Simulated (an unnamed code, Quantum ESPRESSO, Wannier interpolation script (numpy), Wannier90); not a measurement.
# Spin Hall response of CaTl, part 2 of 2

Aim: the intrinsic spin Hall conductivity of CaTl and its change with filling.

Quantum ESPRESSO and Wannier90; PBE, plane waves, spinors with spin–orbit coupling; Wannier interpolation.

So far. Step 2 (The state with spin–orbit coupling): The run, held to time reversal, converged; its Fermi energy lies at 9.59 eV on this program's zero.

## 7. Check of the interpolation

Level of this step: PBE plane-wave DFT on spinors with spin-orbit coupling, PseudoDojo norm-conserving fully relativistic potentials; Wannier interpolation (Wannier90).

Before any sum the model is held against the path.

Contents of w.win:

```
(the same file with)
geninterp = true
```

Launch:

```console
> OMP_NUM_THREADS=1 postw90.x w > geninterp.out
```

What it wrote:

```text
[excerpt: banners, tables of k-points and intermediate centres left out]
                                    SYSTEM
                                    ------
                              Lattice Vectors (Ang)
                    a_1     3.847000   0.000000   0.000000
                    a_2     0.000000   3.847000   0.000000
                    a_3     0.000000   0.000000   3.847000
                   Unit Cell Volume:      56.93333  (Ang^3)
                        Reciprocal-Space Vectors (Ang^-1)
                    b_1     1.633269   0.000000   0.000000
                    b_2     0.000000   1.633269   0.000000
                    b_3     0.000000   0.000000   1.633269
 *----------------------------------------------------------------------------*
 |   Site       Fractional Coordinate          Cartesian Coordinate (Ang)     |
 +----------------------------------------------------------------------------+
 | ca   1   0.00000   0.00000   0.00000   |    0.00000   0.00000   0.00000    |
 | tl   1   0.50000   0.50000   0.50000   |    1.92350   1.92350   1.92350    |
 *----------------------------------------------------------------------------*
 *-------------------------------- POSTW90 -----------------------------------*
 |  Number of Wannier Functions               :                26             |
 |  Number of electrons per state             :                 1             |
 |  Scissor shift applied to conduction bands :             0.000             |
 |  Number of valence bands                   :       not defined             |
 |  Fermi energy (eV)                         :             0.000             |
 |  Output verbosity (1=low, 5=high)          :                 1             |
 |  Timing Level (1=low, 5=high)              :                 1             |
[... cut ...]
 |  Global interpolation k-points defined     :                 F             |
 *----------------------------------------------------------------------------*
 *----------------------------------------------------------------------------*
 *------------------------Generic Band Interpolation--------------------------*
 |  Compute Properties at given k-points      :                 T             |
 |  Calculate band gradients                  :                 F             |
 |  Write data into a single file             :                 T             |
 *----------------------------------------------------------------------------*
 *---------------------------------- K-MESH ----------------------------------*
 +----------------------------------------------------------------------------+
 |                    Distance to Nearest-Neighbour Shells                    |
 |                    ------------------------------------                    |
 |          Shell             Distance (Ang^-1)          Multiplicity         |
 |          -----             -----------------          ------------         |
 +----------------------------------------------------------------------------+
 | The b-vectors are chosen automatically                                     |
 | The following shells are used:                       1                     |
 +----------------------------------------------------------------------------+
 |                        Shell   # Nearest-Neighbours                        |
 |                        -----   --------------------                        |
 |                          1               6                                 |
 +----------------------------------------------------------------------------+
 | Completeness relation is fully satisfied [Eq. (B1), PRB 56, 12847 (1997)]  |
 +----------------------------------------------------------------------------+
 |                  b_k Vectors (Ang^-1) and Weights (Ang^2)                  |
 |                  ----------------------------------------                  |
 |            No.         b_k(x)      b_k(y)      b_k(z)        w_b           |
 |            ---        --------------------------------     --------        |
 +----------------------------------------------------------------------------+
 |                           b_k Directions (Ang^-1)                          |
 |                           -----------------------                          |
 |            No.           x           y           z                         |
 |            ---        --------------------------------                     |
 +----------------------------------------------------------------------------+
 Reading restart information from file w.chk :
 written on   at 19:39:11 ... done
 *---------------------------------------------------------------------------*
 |                      Generic Band Interpolation routines                  |
 *---------------------------------------------------------------------------*
 |                                All done.                                  |
 *---------------------------------------------------------------------------*
 *===========================================================================*
 *===========================================================================*
 All done: postw90 exiting
```

Wannier model against the run's bands. Electronic bands along the path, in eV, zero at the Fermi level; # counts the bands kept:

```
  point     #3     #4     #5     #6     #7     #8    #9   #10
      Γ   1.29   1.29   1.29   1.29   1.98   1.98  3.48  3.48
halfway  -1.17  -1.17   1.40   1.40   1.81   1.81  2.35  2.35
      X  -3.42  -3.42   1.41   1.41   1.52   1.52  1.85  1.85
halfway  -2.67  -2.67   0.12   0.12   1.66   1.66  2.27  2.27
      M  -1.73  -1.73  -1.09  -1.09   0.91   0.91  3.22  3.22
halfway  -0.99  -0.99  -0.31  -0.31   1.93   1.93  2.28  2.28
      Γ   1.29   1.29   1.29   1.29   1.98   1.98  3.48  3.48
halfway  -0.68  -0.68   0.02   0.02   0.14   0.14  2.61  2.61
      R  -1.99  -1.99  -1.13  -1.13  -1.13  -1.13  3.84  3.84
halfway  -2.16  -2.16  -0.13  -0.13   1.36   1.36  2.23  2.23
      X  -3.42  -3.42   1.41   1.41   1.52   1.52  1.85  1.85
```

The same for DFT:

| point | #3 | #4 | #5 | #6 | #7 | #8 | #9 | #10 |
| --- | --- | --- | --- | --- | --- | --- | --- | --- |
| Γ | 1.29 | 1.29 | 1.29 | 1.29 | 1.98 | 1.98 | 3.48 | 3.48 |
| X | -3.42 | -3.42 | 1.41 | 1.41 | 1.52 | 1.52 | 1.85 | 1.85 |
| M | -1.73 | -1.73 | -1.09 | -1.09 | 0.91 | 0.91 | 3.18 | 3.18 |
| Γ | 1.29 | 1.29 | 1.29 | 1.29 | 1.98 | 1.98 | 3.48 | 3.48 |
| R | -1.99 | -1.99 | -1.13 | -1.13 | -1.13 | -1.13 | 3.84 | 3.84 |
| X | -3.42 | -3.42 | 1.41 | 1.41 | 1.52 | 1.52 | 1.85 | 1.85 |

Read from the output:

| Quantity | Value |
| --- | --- |
| miss along the path near the Fermi energy, r.m.s. | 0.0216 eV |
| miss along the path near the Fermi energy, largest | 0.0661 eV |

## 8. Interpolation on dense meshes

Now the model is summed over the zone. Several meshes show the convergence; the finer ones use the symmetry of the state to skip equivalent points.

A script takes Wannier90's subspace and gauge as they are, with no iterations of its own, and reads the exact spin matrices. Pairs of states closer than 0.02 eV are damped in the spin and orbital sums (the key broadening serves the optics alone). Meshes are rounded to multiples of the Wannier mesh, and the results are averaged over the point group, which imposes its zeros and equalities. The key l_leaves_out drops the listed p shells from the orbital operator. 

Contents of berry.in:

```
seed = w
model = wannier90
reduce_mesh = true
fermi_energy = 9.58615
temperature = 300
threads = 2
electrons = 5
meshes = 24 24 24  56 56 56  80 80 80
outer_window = 1.03 32.87
frozen_window = 1.03 12.59
l_leaves_out = 2  # p shells of the metals
broadening = 0.2
```

Launch:

```console
> python berry.py berry.in
```

What it wrote:

```text
Wannier interpolation of Berry-phase quantities

 bands 54, functions 26, k-points 64 (4 4 4), neighbours 6
 states in the outer window: 46 to 52; frozen: 8 to 12
 subspace: Omega_I = 34.8007 A^2 [...]; least singular value of the projections 1.44e-01; [...]; share on the trial orbitals 0.9579
 total spread 57.4048 A^2
   n      centre (A)                     spread (A^2)
   1    0.0000    0.0000    0.0000     2.9530
   2    0.0000    0.0000    0.0000     2.9530
   3    0.0000    0.0000    0.0000     3.2805
   4    0.0000    0.0000    0.0000     3.2805
   5    0.0000    0.0000    0.0000     3.2805
   6    0.0000    0.0000    0.0000     3.2805
[...]
sums are averaged over 96 operations of the point group (48 with time reversal)
 Fermi level of the model for 5 electrons at 300 K: 9.5307 eV (-55 meV from the typed one)
 model ready after 3 s

 anomalous Hall conductivity at the Fermi level (S/cm)
   mesh            T = 0: yz          zx          xy    |  T: yz          zx          xy       seconds   points summed
   24   24   24          0.0         0.0         0.0  |         0.0         0.0         0.0       8.0     13824
   56   56   56          0.0         0.0         0.0  |         0.0         0.0         0.0       5.1      7680
   80   80   80          0.0         0.0         0.0  |         0.0         0.0         0.0      10.6     18304
 mesh 24 24 24: spin Hall z:xy x:yz y:zx      55.4      55.4      55.4; orbital     595.8     595.8     595.8; Nernst   0.000   0.000   0.000
 mesh 56 56 56: spin Hall z:xy x:yz y:zx      52.6      52.6      52.6; orbital     592.8     592.8     592.8; Nernst   0.000   0.000   0.000
 mesh 80 80 80: spin Hall z:xy x:yz y:zx      52.0      52.0      52.0; orbital     592.8     592.8     592.8; Nernst   0.000   0.000   0.000
 largest part removed by the averaging on the shifted mesh 24 24 24 (noise of model and mesh): ahc 0, shc 2, ohc 13

 at the Fermi level, T = 300 K: states below 4.999, density of states 0.951 /eV a cell
[...]
plasma energies xx yy zz (eV):    5.731    5.731    5.731
[...]
spin Hall conductivity ((hbar/e) S/cm); rows current, columns field
   x         0.0        0.0        0.0
             0.0        0.0       52.0
             0.0      -52.0        0.0
   y         0.0        0.0      -52.0
             0.0        0.0        0.0
            52.0        0.0        0.0
   z         0.0       52.0        0.0
           -52.0        0.0        0.0
             0.0        0.0        0.0
 orbital (atom-centred) Hall conductivity ((hbar/e) S/cm); rows current, columns field
   x         0.0        0.0        0.0
             0.0        0.0      592.8
             0.0     -592.8        0.0
   y         0.0        0.0     -592.8
             0.0        0.0        0.0
           592.8        0.0        0.0
   z         0.0      592.8        0.0
          -592.8        0.0        0.0
             0.0        0.0        0.0
[...]
done after 27 s
```

Run time: 27 s. Hardware: 2 threads; peak memory 0.21 GiB.

Counting electrons on the dense mesh moves the Fermi energy by -55 meV from the typed one; the mesh and smearing of the self-consistent run and the miss of the model all enter. All sums of the script use the moved value.

The model follows the run's bands within 1.5 eV of the Fermi energy to 22 meV r.m.s. and 66 meV at worst, inside the 50 and 400 meV that were set as limits.

On the meshes from coarse to fine the spin Hall component z:xy at 300 K reads 55, 53 and 52 (hbar/e) S/cm. The last step changes it by about 1 %, so at the Fermi energy the sum has settled for this model.

T = 300 K, mesh [80, 80, 80]. The spin Hall conductivity, z:xy = x:yz = y:zx by shift of the Fermi energy, zero at the neutral filling:

shift of the Fermi energy (eV), spin Hall conductivity, z:xy = x:yz = y:zx ((hbar/e) S/cm) and a bar from the least value:
```
    -1.50        -29 #
    -1.40        -23 ##
    -1.30        -14 ####
    -1.20         -3 ######
    -1.10         -3 ######
    -1.00        -32 
    -0.90         -4 ######
    -0.80         30 ##############
    -0.65         69 ######################
    -0.55         85 ##########################
    -0.45         94 ############################
    -0.35         97 ############################
    -0.25         92 ###########################
    -0.15         81 #########################
    -0.05         62 #####################
     0.00         52 ###################
     0.05         41 ################
     0.15         34 ###############
     0.25         55 ###################
     0.35         70 #######################
     0.45         70 #######################
     0.55         59 ####################
     0.65         41 ################
     0.80         12 ##########
     0.90         -7 ######
     1.00        -22 ##
     1.10        -32 
     1.20        -32 
     1.30          2 ########
     1.40         64 #####################
     1.50        103 ##############################
```

The orbital current is built from atom-centred L of d and f shells and p of p-block atoms; its size, and at times its sign, hang on that choice and on the model.

T = 300 K, mesh [80, 80, 80]. The orbital Hall conductivity, z:xy = x:yz = y:zx by shift of the Fermi energy, zero at the neutral filling:

```csv
shift of the Fermi energy (eV),"orbital Hall conductivity, z:xy = x:yz = y:zx ((hbar/e) S/cm)"
-1.50,772
-1.40,843
-1.35,874
-1.25,930
-1.20,956
-1.10,991
-1.00,961
-0.95,943
-0.85,912
-0.75,880
-0.70,864
-0.60,830
-0.55,813
-0.45,776
-0.35,737
-0.30,717
-0.20,675
-0.10,634
-0.05,613
0.00,593
0.05,574
0.10,560
0.20,561
0.30,584
0.35,599
0.45,630
0.55,664
0.60,684
0.70,730
0.75,756
0.85,818
0.95,892
1.00,936
1.10,1038
1.20,1170
1.25,1254
1.35,1480
1.40,1591
1.50,1764
```

Lorentzian half width 0.2 eV; sound only where both levels lie in the frozen window. The interband conductivity, Re xx = Re yy = Re zz by photon energy:

| photon energy (eV) | interband conductivity, Re xx = Re yy = Re zz (S/cm) |
| --- | --- |
| 0.000 | 1035 |
| 0.200 | 1264 |
| 0.400 | 2110 |
| 0.600 | 3301 |
| 0.800 | 3385 |
| 1.000 | 3269 |
| 1.200 | 3161 |
| 1.400 | 3032 |
| 1.600 | 2784 |
| 1.800 | 2606 |
| 2.000 | 2675 |
| 2.200 | 2899 |
| 2.400 | 2934 |
| 2.600 | 2782 |
| 2.800 | 2561 |
| 3.000 | 2471 |
| 3.200 | 2442 |
| 3.400 | 2448 |
| 3.600 | 2465 |
| 3.800 | 2496 |
| 4.000 | 2559 |
| 4.200 | 2720 |
| 4.400 | 2897 |
| 4.600 | 2907 |
| 4.800 | 2901 |
| 5.000 | 2825 |
| 5.200 | 2488 |
| 5.400 | 2072 |
| 5.600 | 1785 |
| 5.800 | 1597 |
| 6.000 | 1470 |

## 9. Spin Hall conductivity by postw90

postw90 gives one component by its own formula, as a check of size and sign.

Contents of w.win:

```
(the same file with)
berry = true
berry_task = shc
shc_method = qiao
berry_kmesh = 20 20 20
shc_alpha = 1
shc_beta = 2
shc_gamma = 3
kubo_adpt_smr = false
kubo_smr_fixed_en_width = 0.02
fermi_energy_min = 8.5861
fermi_energy_max = 10.5861
fermi_energy_step = 0.1
```

Launch:

```console
> OMP_NUM_THREADS=1 mpirun -n 2 postw90.x w > shc.out
```

What it wrote:

```text
[excerpt: banners, tables of k-points and intermediate centres left out]
                                    SYSTEM
                                    ------
                              Lattice Vectors (Ang)
                    a_1     3.847000   0.000000   0.000000
                    a_2     0.000000   3.847000   0.000000
                    a_3     0.000000   0.000000   3.847000
                   Unit Cell Volume:      56.93333  (Ang^3)
                        Reciprocal-Space Vectors (Ang^-1)
                    b_1     1.633269   0.000000   0.000000
                    b_2     0.000000   1.633269   0.000000
                    b_3     0.000000   0.000000   1.633269
 *----------------------------------------------------------------------------*
 |   Site       Fractional Coordinate          Cartesian Coordinate (Ang)     |
 +----------------------------------------------------------------------------+
 | ca   1   0.00000   0.00000   0.00000   |    0.00000   0.00000   0.00000    |
 | tl   1   0.50000   0.50000   0.50000   |    1.92350   1.92350   1.92350    |
 *----------------------------------------------------------------------------*
 *-------------------------------- POSTW90 -----------------------------------*
 |  Number of Wannier Functions               :                26             |
 |  Number of electrons per state             :                 1             |
 |  Scissor shift applied to conduction bands :             0.000             |
 |  Number of valence bands                   :       not defined             |
 |  Fermi energy     :      21 steps from    8.586 to   10.586 eV             |
 |  Output verbosity (1=low, 5=high)          :                 1             |
 |  Timing Level (1=low, 5=high)              :                 1             |
[... cut ...]
 +----------------------------------------------------------------------------+
 | Completeness relation is fully satisfied [Eq. (B1), PRB 56, 12847 (1997)]  |
 +----------------------------------------------------------------------------+
 |                  b_k Vectors (Ang^-1) and Weights (Ang^2)                  |
 |                  ----------------------------------------                  |
 |            No.         b_k(x)      b_k(y)      b_k(z)        w_b           |
 |            ---        --------------------------------     --------        |
 +----------------------------------------------------------------------------+
 |                           b_k Directions (Ang^-1)                          |
 |                           -----------------------                          |
 |            No.           x           y           z                         |
 |            ---        --------------------------------                     |
 +----------------------------------------------------------------------------+
 Reading restart information from file w.chk :
 written on   at 19:39:11 ... done
 Reading overlaps from w.mmn in get_AA_R
 Reading spin matrices from w.spn in get_SS_R : Created
 Reading spin matrices from w.spn in get_SHC_R : Created
 Reading overlaps from w.mmn in get_SHC_R
 Properties calculated in module  b e r r y
   * Spin Hall Conductivity
     Qiao's SHC (Phys.Rev.B 98.214402)
     Fermi energy scan
 Calculation started
 Interpolation grid: 20 20 20
 Using fixed smearing
       fixed smearing width    0.020 eV
 Output data files related to Spin Hall conductivity:
   * w-shc-fermiscan.dat
 All done: postw90 exiting
```

T = 0 K, mesh [20, 20, 20]. Spin Hall conductivity, z:xy against shift of the Fermi energy, zero at the Fermi energy typed for the model:

```csv
shift of the Fermi energy (eV),"spin Hall conductivity, z:xy ((hbar/e) S/cm)"
-1.000,-52
-0.900,-10
-0.800,36.9
-0.700,45.5
-0.600,66.6
-0.500,59.1
-0.400,74.4
-0.300,81.2
-0.200,61.8
-0.100,39.5
0.000,41.7
0.100,-331
0.200,73.5
0.300,87.2
0.400,-918
0.500,94.9
0.600,30
0.700,-87.9
0.800,-97.6
0.900,-26
1.000,-34.1
```

The scan is centred on the Fermi energy typed for the model. At zero temperature and on this coarse mesh it is a rough check: at zero shift it gives 41.7, and the dense sum at 300 K gave 52 for this component, at a Fermi energy moved by -55 meV.

## 10. By hand

The volume an atom is 28.47 Å³, and its cube root, d = 3.05 Å, serves as a length scale. One conductance quantum over that length gives (e²/h)/d = 3.874×10⁻⁵ S / 3.05×10⁻⁸ cm = 1270 S/cm. The computed 52 (ħ/e) × S/cm is 0.04 of that. For a sample with a resistivity of 50 μΩ cm (σ = 2×10⁴ S/cm, a value assumed for the example) the spin Hall angle, θ = (2e/ħ) σ_s/σ, would be 2 × 52/20000 = 0.52 %; authors who leave out the factor 2 quote half of that.

## 11. Outcome

```json
{
  "spin Hall conductivity z:xy (spin:current,field) at 300 K": "52 (hbar/e) S/cm",
  "orbital Hall conductivity z:xy at 300 K, atom-centred L of d and f shells and p of p-block atoms": "593 (hbar/e) S/cm",
  "Wannier functions": "26, miss along the path 22 meV r.m.s. near the Fermi energy"
}
```

The spin Hall conductivity z:xy is 52 (hbar/e) S/cm, a small value. Within ±1.0 eV this spin Hall component is largest in size, about 97, with the Fermi energy shifted by -0.40 eV, and it changes sign in that range; away from zero shift the mesh wasn't checked. Only the intrinsic part is computed; wherever there are carriers, scattering adds side-jump and skew parts of either sign.

[Logs and program files are shortened in this print: banners, set-up blocks, solver, clock and traceback lines can be left out without a mark of their own.]

[Logs are printed without paths, hosts, clocks, repeated set-up lines and the standing remarks that a program may print on its own settings, such as how far it seeks lower states.]

[Hosts, paths, dates, database ids (printed as entryN), source tags and the programs' standing remarks are cut or masked in the printed files.]

[Where a cell is said to come from a database of computed structures, the database is the Materials Project.]

[Lattice constants of own cells that a recipe calls measured were typed without a cited source.]

[This study's Quantum ESPRESSO runs used version 7.5.]
